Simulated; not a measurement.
# H_O in Li2O (Fm-3m), charge +1

Wanted: the geometry of H_O at charge +1 in Li2O (Fm-3m), and the states that it brings. We take a cell of 81 host atoms with 1 O taken out and 1 H put in.

Method: plane-wave PAW DFT, PBEsol and r2SCAN; relaxation and single points of a defect supercell at fixed charge in a uniform background.

Most raw output is cut from this account.

### Step 1. The starting structure

The cell holds 81 atoms: 54 Li, 26 O and 1 H. Cell: a = 9.712 Å, b = 9.712 Å, c = 9.712 Å, α = 60.0°, β = 60.0°, γ = 60.0°. It derives from Li2O (space group Fm-3m). Nearest the centre at fractional (0.667, 0.333, 0.667): H72 at 0.00 Å, Li62 at 1.98 Å, Li44 at 1.98 Å, Li58 at 1.98 Å, Li40 at 1.98 Å, Li31 at 1.98 Å, Li68 at 1.98 Å, Li34 at 1.98 Å. The cell carries charge +1.

Screening for the image-charge correction: ε∞ = 2.94, ε0 = 7.44, from a response run on this crystal (DFPT, PBEsol) at that run's own cell.

The cell's shortest repeat is 9.7 Å.

### Step 2. Relaxation, PBEsol

Random displacements of about 0.05 Å break the site symmetry at the start, so that the relaxation can reach a distorted minimum if there is one. Forces are taken at one point at (¼, ¼, ¼). The cell holds 1 electron fewer than the neutral one, with a uniform background that keeps it neutral on the whole.

The input, qp1.relax/input.yaml:

```yaml
crystal:
  lattice:
    - [0.0, 6.86718926, 6.86718926]
    - [6.86718926, 0.0, 6.86718926]
    - [6.86718926, 6.86718926, 0.0]
  atoms:
    - { symbol: Li, position: [0.25, 0.25, 0.25] }
    - { symbol: Li, position: [0.08333333, 0.08333333, 0.08333333] }
    - { symbol: O, position: [0.0, 0.0, 0.0] }
    - { symbol: Li, position: [0.25, 0.25, 0.58333333] }
    - { symbol: Li, position: [0.08333333, 0.08333333, 0.41666667] }
    - { symbol: O, position: [0.0, 0.0, 0.33333333] }
    - { symbol: Li, position: [0.25, 0.25, 0.91666667] }
    - { symbol: Li, position: [0.08333333, 0.08333333, 0.75] }
    - { symbol: O, position: [0.0, 0.0, 0.66666667] }
    - { symbol: Li, position: [0.25, 0.58333333, 0.25] }
    - { symbol: Li, position: [0.08333333, 0.41666667, 0.08333333] }
    - { symbol: O, position: [0.0, 0.33333333, 0.0] }
    - { symbol: Li, position: [0.25, 0.58333333, 0.58333333] }
    - { symbol: Li, position: [0.08333333, 0.41666667, 0.41666667] }
    - { symbol: O, position: [0.0, 0.33333333, 0.33333333] }
    - { symbol: Li, position: [0.25, 0.58333333, 0.91666667] }
    - { symbol: Li, position: [0.08333333, 0.41666667, 0.75] }
    - { symbol: O, position: [0.0, 0.33333333, 0.66666667] }
    - { symbol: Li, position: [0.25, 0.91666667, 0.25] }
    - { symbol: Li, position: [0.08333333, 0.75, 0.08333333] }
    - { symbol: O, position: [0.0, 0.66666667, 0.0] }
    - { symbol: Li, position: [0.25, 0.91666667, 0.58333333] }
    - { symbol: Li, position: [0.08333333, 0.75, 0.41666667] }
    - { symbol: O, position: [0.0, 0.66666667, 0.33333333] }
    - { symbol: Li, position: [0.25, 0.91666667, 0.91666667] }
    - { symbol: Li, position: [0.08333333, 0.75, 0.75] }
    - { symbol: O, position: [0.0, 0.66666667, 0.66666667] }
    - { symbol: Li, position: [0.58333333, 0.25, 0.25] }
    - { symbol: Li, position: [0.41666667, 0.08333333, 0.08333333] }
    - { symbol: O, position: [0.33333333, 0.0, 0.0] }
    - { symbol: Li, position: [0.58333333, 0.25, 0.58333333] }
    - { symbol: Li, position: [0.41666667, 0.08333333, 0.41666667] }
    - { symbol: O, position: [0.33333333, 0.0, 0.33333333] }
    - { symbol: Li, position: [0.58333333, 0.25, 0.91666667] }
    - { symbol: Li, position: [0.41666667, 0.08333333, 0.75] }
    - { symbol: O, position: [0.33333333, 0.0, 0.66666667] }
    - { symbol: Li, position: [0.58333333, 0.58333333, 0.25] }
    - { symbol: Li, position: [0.41666667, 0.41666667, 0.08333333] }
    - { symbol: O, position: [0.33333333, 0.33333333, 0.0] }
    - { symbol: Li, position: [0.58333333, 0.58333333, 0.58333333] }
    - { symbol: Li, position: [0.41666667, 0.41666667, 0.41666667] }
    - { symbol: O, position: [0.33333333, 0.33333333, 0.33333333] }
    - { symbol: Li, position: [0.58333333, 0.58333333, 0.91666667] }
    - { symbol: Li, position: [0.41666667, 0.41666667, 0.75] }
    - { symbol: O, position: [0.33333333, 0.33333333, 0.66666667] }
    - { symbol: Li, position: [0.58333333, 0.91666667, 0.25] }
    - { symbol: Li, position: [0.41666667, 0.75, 0.08333333] }
    - { symbol: O, position: [0.33333333, 0.66666667, 0.0] }
    - { symbol: Li, position: [0.58333333, 0.91666667, 0.58333333] }
    - { symbol: Li, position: [0.41666667, 0.75, 0.41666667] }
    - { symbol: O, position: [0.33333333, 0.66666667, 0.33333333] }
    - { symbol: Li, position: [0.58333333, 0.91666667, 0.91666667] }
    - { symbol: Li, position: [0.41666667, 0.75, 0.75] }
    - { symbol: O, position: [0.33333333, 0.66666667, 0.66666667] }
    - { symbol: Li, position: [0.91666667, 0.25, 0.25] }
    - { symbol: Li, position: [0.75, 0.08333333, 0.08333333] }
    - { symbol: O, position: [0.66666667, 0.0, 0.0] }
    - { symbol: Li, position: [0.91666667, 0.25, 0.58333333] }
    - { symbol: Li, position: [0.75, 0.08333333, 0.41666667] }
    - { symbol: O, position: [0.66666667, 0.0, 0.33333333] }
    - { symbol: Li, position: [0.91666667, 0.25, 0.91666667] }
    - { symbol: Li, position: [0.75, 0.08333333, 0.75] }
    - { symbol: O, position: [0.66666667, 0.0, 0.66666667] }
    - { symbol: Li, position: [0.91666667, 0.58333333, 0.25] }
    - { symbol: Li, position: [0.75, 0.41666667, 0.08333333] }
    - { symbol: O, position: [0.66666667, 0.33333333, 0.0] }
    - { symbol: Li, position: [0.91666667, 0.58333333, 0.58333333] }
    - { symbol: Li, position: [0.75, 0.41666667, 0.41666667] }
    - { symbol: O, position: [0.66666667, 0.33333333, 0.33333333] }
    - { symbol: Li, position: [0.91666667, 0.58333333, 0.91666667] }
    - { symbol: Li, position: [0.75, 0.41666667, 0.75] }
    - { symbol: H, position: [0.66666667, 0.33333333, 0.66666667] }
    - { symbol: Li, position: [0.91666667, 0.91666667, 0.25] }
    - { symbol: Li, position: [0.75, 0.75, 0.08333333] }
    - { symbol: O, position: [0.66666667, 0.66666667, 0.0] }
    - { symbol: Li, position: [0.91666667, 0.91666667, 0.58333333] }
    - { symbol: Li, position: [0.75, 0.75, 0.41666667] }
    - { symbol: O, position: [0.66666667, 0.66666667, 0.33333333] }
    - { symbol: Li, position: [0.91666667, 0.91666667, 0.91666667] }
    - { symbol: Li, position: [0.75, 0.75, 0.75] }
    - { symbol: O, position: [0.66666667, 0.66666667, 0.66666667] }
  host:
    repeats: [3, 3, 3]
    atoms:
      - { symbol: Li, position: [0.75, 0.75, 0.75] }
      - { symbol: Li, position: [0.25, 0.25, 0.25] }
      - { symbol: O, position: [0.0, 0.0, 0.0] }
total_charge: 1
basis:
  ecutwfc: 420
  xc_grid: 2
hamiltonian:
  xc: pbesol
  pseudopotentials: { kind: paw, paw: { folder: soft_1 }, xc_functional: pbe }
kpoints:
  mp_grid: { grid: [1, 1, 1], shift: [0.25, 0.25, 0.25] }
scf:
  occupations: { method: fixed }
  max_iter: 80
output:
  forces: true
  charged_corrections:
    epsilon: 2.94
    static_epsilon: 7.44
    defect_position: [0.666667, 0.333333, 0.666667]
relax:
  f_tol: 0.02
  max_steps: 80
  random_displacement: { amplitude: 0.05, seed: 1301 }
checkpoint:
  write: "../qp1.relax.run"
  compress: false
  write_wavefunctions: true
  write_every: 100000
```

The run is started by

```sh
dft run input.yaml --threads 4 --pin off --max-ram 7536MiB --backend cpu --events-out ev --progress --plain --runs-dir out
```

Wall time 36 s (4 threads of Arm Neoverse V1, shared host); peak memory 1.2 GiB; 2.3 min of CPU time.

Relaxation path:

```csv
step,energy less that of the first step (eV),largest force component (eV/Å)
1,0.0000,1.1629
2,-1.2191,0.5896
3,-1.6461,0.0808
4,-1.6524,0.0165
5,-1.6524,0.0165
```

The atoms that moved most (Å, from the sites as typed, ahead of the random displacement, the mean shift of all atoms taken out):

```csv
atom,dx,dy,dz,length
Li31,-0.088,-0.088,-0.088,0.152
Li58,-0.088,0.087,0.087,0.151
Li71,0.086,0.087,0.086,0.150
Li34,0.086,0.086,-0.087,0.150
Li44,0.086,-0.086,-0.086,0.149
Li68,-0.085,-0.085,0.086,0.148
Li62,-0.085,0.086,-0.085,0.148
Li40,0.085,-0.086,0.085,0.148
```

The largest force component ends at 0.0165 eV/Å, within the tolerance of 0.02 eV/Å. The energy fell by 1.65 eV, counted from the randomly displaced start.

Neighbours of H72 at the end:

```csv
atom,distance (Å)
Li40,2.130
Li68,2.130
Li62,2.131
Li44,2.131
Li71,2.132
Li34,2.132
Li58,2.134
Li31,2.134
```

### Step 3. Single point on the relaxed structure

The relaxed structure is kept and the sampling changed to a 2×2×2 shifted mesh. This run also reports how far each state near the gap is spread.

The sampling is now a 2×2×2 shifted mesh.

The input, qp1.point/input.yaml:

```yaml
crystal:
  checkpoint: "../qp1.relax.run"
  host: checkpoint
total_charge: 1
basis:
  ecutwfc: 420
  xc_grid: 2
hamiltonian:
  xc: pbesol
  pseudopotentials: { kind: paw, paw: { folder: soft_1 }, xc_functional: pbe }
kpoints:
  mp_grid: { grid: [2, 2, 2], shift: [0.5, 0.5, 0.5] }
scf:
  occupations: { method: fermi_dirac, width: 0.01 }
  max_iter: 80
output:
  forces: true
  eigenvalues: true
  charged_corrections:
    epsilon: 2.94
    static_epsilon: 7.44
    defect_position: [0.666667, 0.333333, 0.666667]
  eigenstates: { localisation: true }
  populations: true
  band_densities: [{ bands: [v1, v1] }, { bands: [c1, c1] }]
  write_density: true
  write_potential: true
  volumetric_format: npy
  elf: true
checkpoint:
  read: "../qp1.relax.run"
  write: "../qp1.point.run"
  compress: false
  write_wavefunctions: false
  write_every: 100000
```

The job ended after 67 s (4 threads; peak memory 3 GiB; 4.2 min of CPU time).

Under PBEsol at a 2×2×2 shifted mesh the largest force component on this structure is 0.02 eV/Å.

States next to the filling edge at the first k-point, on the run's own zero (eigenstates.tsv). The participation number counts the atoms that a state is spread over, of 81; bands count from 0.

```csv
spin,band,energy (eV),occupation,participation,largest share on,share
both,153,2.533,2.00,27.2,O24,0.06
both,154,2.604,2.00,33.1,O21,0.05
both,155,2.605,2.00,33.1,O33,0.05
both,156,2.645,2.00,29.6,O21,0.06
both,157,2.811,2.00,28.8,O12,0.05
both,158,2.812,2.00,28.8,O27,0.05
both,159,8.111,0.00,32.0,H72,0.10
both,160,8.384,0.00,30.3,H72,0.10
both,161,8.385,0.00,30.5,H72,0.10
both,162,8.481,0.00,72.2,Li32,0.02
both,163,8.535,0.00,69.9,Li58,0.03
```

Under PBEsol at the first k-point of a 2×2×2 shifted mesh, the highest filled state is spread over 29 of 81 atoms, and the lowest empty one, 5.30 eV above it, is spread over 32 of 81 atoms.

Valence electrons by atom (Löwdin), nearest atoms first, with the excess over far atoms of the same element, which can also hold differences between inequivalent host sites (the log counts sites from 0):

```csv
atom,distance from the centre (Å),electrons,excess
H72,0.00,1.495,-
Li40,2.13,2.291,0.010
Li44,2.13,2.291,0.010
Li71,2.13,2.291,0.010
Li34,2.13,2.291,0.010
Li68,2.13,2.291,0.010
Li62,2.13,2.291,0.010
Li58,2.14,2.291,0.010
```

Smooth density of the highest filled band in the ac plane at fractional y = 0.333, through the centre, with atoms of O and H within 0.45 Å of it.

Ten steps, logarithmic in the rise over the least value, from '0' (0.000 Å⁻³) to '9' (0.065 Å⁻³), each cell a mean:
```
996310025874200135886310136
676420002464310001465310013
244310000133210000133210000
011100000001110000011100000
000001222100000000000001222
310001355310000000000002355
620001368620000000000001468
952000258952000000000000258
984200026884200000000000025
665210003675310000000000013
243200001243210000000000001
011100100011100000000001100
000001232000001221000011221
200012455310002444100002344
520002578631002477521001367
852001379973101369974100258
874200136996310135886310025
454200013676410001465310002
122100001244310000123210000
001000000012100000001000110
000000111000001111000001232
310001343200002343100012455
631001367520002477421002578
963100258952001369963101369
```
Columns run along a (9.7 Å), rows up along c (9.7 Å). Atoms in or near the plane, at fractional coordinates: O at (0.00, 0.00), O at (0.00, 0.33), O at (0.00, 0.67), O at (0.33, 0.00), O at (0.33, 0.33), O at (0.33, 0.67), O at (0.67, 0.00), O at (0.67, 0.33), H at (0.67, 0.67).

Smooth density of the lowest empty band in the ac plane at fractional y = 0.333, through the centre, with atoms of O and H within 0.45 Å of it.

Ten steps, logarithmic in the rise over the least value, from '_' (0.03 × 1e-2 Å⁻³) to '@' (3.24 × 1e-2 Å⁻³), each cell a mean:
```
++==....::::..::**@@%%==..--==--==%%@@##--..::::..__==
..::__..::--::..::++**::::==++++==--****--__::::::..__
..____..::----::......::==****####**==--::..::::--::::
::::--------::::::--==++**####%%%%%%##**++==--::::::::
----====----::....--==**######%%%%%%%%%%##**++--....::
::--======--::::--::--**##%%%%####%%%%@@%%##**==..::::
++====++++==----**##====##%%%%%%####%%%%@@%%##++::**##
%%++==++++++====##@@%%--**%%%%%%##**####%%%%%%**--##@@
%%++====++++++==++%%%%++==##%%%%%%########%%%%##++==%%
++==::--==++++==----++--::**##%%@@%%%%####%%%%%%**==--
......::========--::..__::==**##%%%%%%%%%%%%%%####++--
::..::::----------::::::::--==**##%%%%%%%%######**++==
::::::----::::::::::::::::::----==**##########**==--::
....::--::::________..::--::....--====++******==::::--
**::..::::..__::==--....::::....++%%%%++--++++--::**%%
%%++::::::::__--++**==__..::::::==%%@@%%--::--::..**@@
##++--------..__==++==__..::------++##**==__::::..--**
--====--------..__::::__..--==========--::..::::::..::
::--==========--::..____..--====++++====--::::----::::
::--==========----::::::::----==++++++++==------::::::
::--==========----::::----------==++++++++==--::::....
__..--========----::..::::::::::--==========--::______
--__..--------==++==::..::::....==++++======--::__::==
**==__..::::::==##%%##::..::::..**%%%%++------::__::++
```
Columns run along a (9.7 Å), rows up along c (9.7 Å). Atoms in or near the plane, at fractional coordinates: O at (0.00, 0.00), O at (0.00, 0.33), O at (0.00, 0.67), O at (0.33, 0.00), O at (0.33, 0.33), O at (0.33, 0.67), O at (0.67, 0.00), O at (0.67, 0.33), H at (0.67, 0.67).

(Continued in part 2 of 2.)

[Logs are printed without paths, hosts, clocks, repeated set-up lines and the standing remarks that a program may print on its own settings, such as how far it seeks lower states.]

[Hosts, paths, dates, database ids (printed as entryN), source tags and the programs' standing remarks are cut or masked in the printed files.]

[A defect's name tells the site on which it was built; relaxed atoms can leave that site.]

[For some hosts the program warned that the k-mesh of the response run may be too coarse for force constants and the static dielectric constant; such warnings are not shown here.]
